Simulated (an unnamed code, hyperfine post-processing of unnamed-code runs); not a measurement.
# 7Li NMR of paramagnetic Li2MnO3, part 2 of 2

How far does Mn shift the 7Li and 17O resonances of Li2MnO3 at 340 K?

What was measured: Weiss constant -34 K, 6Li shift 734 ppm at 323 K, 6Li shift 755 ppm at 323 K and 6Li shift 1461 ppm at 323 K, in “Optimizing the Ueff value for DFT+U calculation of paramagnetic solid-state NMR shifts by double Fermi-contact-shift verification” (2019; arXiv:1907.10276), quoting earlier work.

DFT, PBEsol+U, plane-wave PAW, default files, collinear spin, scalar-relativistic.

So far. Step 2 (All moments parallel): Spin density in the ac plane of the conventional cell at fractional y = 0.161, with atoms of Mn and O and Li within 0.2 Å of it. Step 3 (Spin flips): In mean-field theory Θ = ΔE (S + 1) / (6 S k_B): Θ = 80 K. Couplings between an ion and its own images are missing, but in this cell they lie beyond the nearest magnetic neighbours. The measured Θ = -34 K is used for the shifts.

### 4. Cost against result

Spin transfer to the ligands hangs on how far the functional delocalises the open shell, so other levels show how much the fields depend on it.

Contact fields (T) with all moments parallel; times on 4 threads of Intel Xeon at 2.80GHz (Skylake/Cascade Lake), shared host. B3LYP ran on a 4×4×3 mesh, against 5×5×5 for the first row. Each level takes the cutoff that its files ask for.

```tsv
level	moment (μB)	time	Li(1)	Li(2)	Li(3)	O(1)	O(2)
PBEsol +U Mn 3.9 eV	6.00	34 s	0.261	0.275	0.540	0.460	0.300
r2SCAN	6.00	57 s	0.255	0.262	0.523	1.38	1.27
r2SCAN +U Mn 2 eV	6.00	52 s	0.222	0.232	0.479	1.03	0.931
B3LYP	6.00	2 min	0.244	0.250	0.504	0.839	0.728
```

### 5. From fields to shifts

The shift is δ = B · g μB (S + 1) / (3 k_B (T − Θ)) with g = 2; at 340 K and Θ = -34 K one tesla gives 2993 ppm. The anisotropy is a sum over point dipoles on the Mn ions, scaled alike; on atoms bound to Mn, spin in their own p shell adds an anisotropy that this leaves out.

```tsv
site	nucleus	δ_iso (ppm)	with Θ = 0	with the calculated Θ	reduced anisotropy (ppm)	asymmetry
Li(1)	7Li	781	859	1120	1280	0.21
Li(2)	7Li	824	906	1190	1390	0.62
Li(3)	7Li	1620	1780	2330	-1840	0.02
O(1)	17O	1380	1510	1980	-2300	0.43
O(2)	17O	898	988	1290	-2240	0.49
```

The reduced anisotropy is δ_zz − δ_iso, with zz the principal value farthest from δ_iso.

7Li MAS at 11.7 T (193.6 MHz), 40 kHz, 340 K; contact and dipolar shift alone, no orbital or quadrupolar part; the isotropic lines and the strongest sidebands, 30 of 43 lines. NMR lines, with heights relative to the strongest:

```tsv
position (ppm)	label	intensity
-45.0	Li(1) -4	14
-2.4	Li(2) -4	17
161.5	Li(1) -3	55
204.2	Li(2) -3	23
368.1	Li(1) -2	100
377.4	Li(3) -6	12
410.8	Li(2) -2	28
574.7	Li(1) -1	62
617.3	Li(2) -1	26
781.3	Li(1) centre	39
790.6	Li(3) -4	11
823.9	Li(2) centre	24
987.9	Li(1) +1	24
1030.5	Li(2) +1	20
1194.5	Li(1) +2	36
1203.8	Li(3) -2	17
1237.1	Li(2) +2	10
1401.1	Li(1) +3	30
1410.3	Li(3) -1	14
1443.7	Li(2) +3	16
1607.7	Li(1) +4	34
1616.9	Li(3) centre	7.9
1650.3	Li(2) +4	16
1814.3	Li(1) +5	20
1823.5	Li(3) +1	14
1856.9	Li(2) +5	13
2030.1	Li(3) +2	24
2236.7	Li(3) +3	39
2443.3	Li(3) +4	31
2649.9	Li(3) +5	9.4
```

17O MAS at 11.7 T (67.6 MHz), 40 kHz, 340 K; contact and dipolar shift alone, no orbital or quadrupolar part; lines under 1.5 % of the strongest are left out. Lines of the NMR spectrum (strongest = 100):

```tsv
position (ppm)	label	intensity
-1584.1	O(1) -5	2.0
-1470.1	O(2) -4	3.6
-992.0	O(1) -4	8.0
-878.1	O(2) -3	10
-400.0	O(1) -3	22
-286.0	O(2) -2	22
192.1	O(1) -2	46
306.1	O(2) -1	19
784.2	O(1) -1	34
898.2	O(2) centre	28
1376.3	O(1) centre	54
1490.2	O(2) +1	49
1968.4	O(1) +1	100
2082.3	O(2) +2	21
2560.4	O(1) +2	45
2674.4	O(2) +3	5.7
3152.5	O(1) +3	11
3744.6	O(1) +4	2.4
```

### 6. A run that failed

One trial run was spoilt on purpose (a moment without spin polarisation).

input.yaml reads:

```yaml
crystal:
  lattice:
    - [2.4583, -4.25325, 0.0]
    - [2.4583, 4.25325, 0.0]
    - [-1.6627116951, 0.0, 4.7278458846]
  atoms:
    - { symbol: Mn, position: [0.1670874961, 0.8329125039, 0.0], spin: 2.0 }
    - { symbol: Mn, position: [0.8329125039, 0.1670874961, 0.0], spin: 3.0 }
    - { symbol: O, position: [0.575352386, 0.9320316261, 0.2241777847] }
    - { symbol: O, position: [0.0679683739, 0.424647614, 0.7758222153] }
    - { symbol: O, position: [0.424647614, 0.0679683739, 0.7758222153] }
    - { symbol: O, position: [0.9320316261, 0.575352386, 0.2241777847] }
    - { symbol: O, position: [0.7800712073, 0.7800712073, 0.7725253311] }
    - { symbol: O, position: [0.2199287927, 0.2199287927, 0.2274746689] }
    - { symbol: Li, position: [0.6614475193, 0.3385524807, 0.5] }
    - { symbol: Li, position: [0.3385524807, 0.6614475193, 0.5] }
    - { symbol: Li, position: [0.0, 0.0, 0.5] }
    - { symbol: Li, position: [0.5, 0.5, 0.0] }
kpoints:
  mp_grid: { grid: [5, 5, 5] }
scf:
  lower_state_search: "off"
  occupations: { method: fermi_dirac, width: 0.02 }
  max_iter: 50
hamiltonian:
  xc: pbesol
  hubbard: [{ species: Mn, l: d, u_eff: 3.9 }]
output:
  efg:
    contact_densities: true
    quadrupole_moments_barn: { Mn: 0.33, O: -0.02558, Li: -0.0401 }
  forces: true
```

Run with:

```
$ dft run input.yaml --threads 4 --pin off --max-ram 8192MiB --backend cpu --events-out ev --progress --plain --runs-dir out
```

The log of the run:

```text
Error: inconsistent input (magnetization.spin_polarized): false but per-atom `spin:`, `per_species`, `initial_magnetization`, `magnetic_field`, or `spin_locking` is set
```

Run time: 0.06 s. Hardware: 4 threads of Intel Xeon at 2.80GHz (Skylake/Cascade Lake), shared host; peak memory 0.054 GiB.

The program refused it. It gives no fields.

### 7. Against experiment

```tsv
quantity	T (K)	measured	calculated
Weiss constant (K)	-	-34	80
6Li shift of Li(1) (ppm)	323	734	819
6Li shift of Li(2) (ppm)	323	755	863
6Li shift of Li(3) (ppm)	323	1461	1690
```

Shifts are scaled to the temperature of each measurement with the measured Θ. Measured shifts also hold the orbital part, which is left out here. Where the paper names no sites, lines are matched to sites by their order.

### 8. Summary of results

| Quantity | Value |
| --- | --- |
| spin of Mn | 1.50 |
| Weiss constant, mean field (rough, not used) | 80 K |
| 7Li contact shift at 340 K, Θ = -34 K | 781, 824, 1620 ppm |
| 17O contact shift at 340 K, Θ = -34 K | 1380, 898 ppm |

**Reading.** At 340 K the Mn moments shift 7Li on Li(1) by 781 ppm, 7Li on Li(2) by 824 ppm, 7Li on Li(3) by 1620 ppm, 17O on O(1) by 1380 ppm and 17O on O(2) by 898 ppm, scaled with the measured Θ. Verdict, on shifts over 150 ppm: 6Li is off by +12 % to +16 %. The calculated Θ has the wrong sign against the measured -34 K, so the measured value scales the shifts. Over the levels shown that keep the moment, the field at Li(1) runs from 0.222 T (r2SCAN +U Mn 2 eV) to 0.261 T (PBEsol +U Mn 3.9 eV). 1 further run of this session (trial settings, or flips that did not finish) is not shown. All this holds only well above the ordering temperature and the strongest exchange, neither of which is computed. The orbital (chemical) shift and the pseudocontact shift from g anisotropy are not included. For anions bound to the magnetic ion the point-dipole anisotropy lacks the spin in their own p orbitals, and their lines are broad and relax fast. On O(1) and O(2) total and valence fields differ by over a quarter of the total (by up to 1.5 times the total); that core part hangs on the functional and on the program's treatment of the cores, and where it exceeds the total neither size nor sign of the shift is settled. The dipole sum is for a spherical crystallite; bulk susceptibility, which broadens real lines, and quadrupolar couplings are left out.

[Logs are printed without paths, hosts, clocks, repeated set-up lines and the standing remarks that a program may print on its own settings, such as how far it seeks lower states.]

[Hosts, paths, dates, database ids (printed as entryN), source tags and the programs' standing remarks are cut or masked in the printed files.]
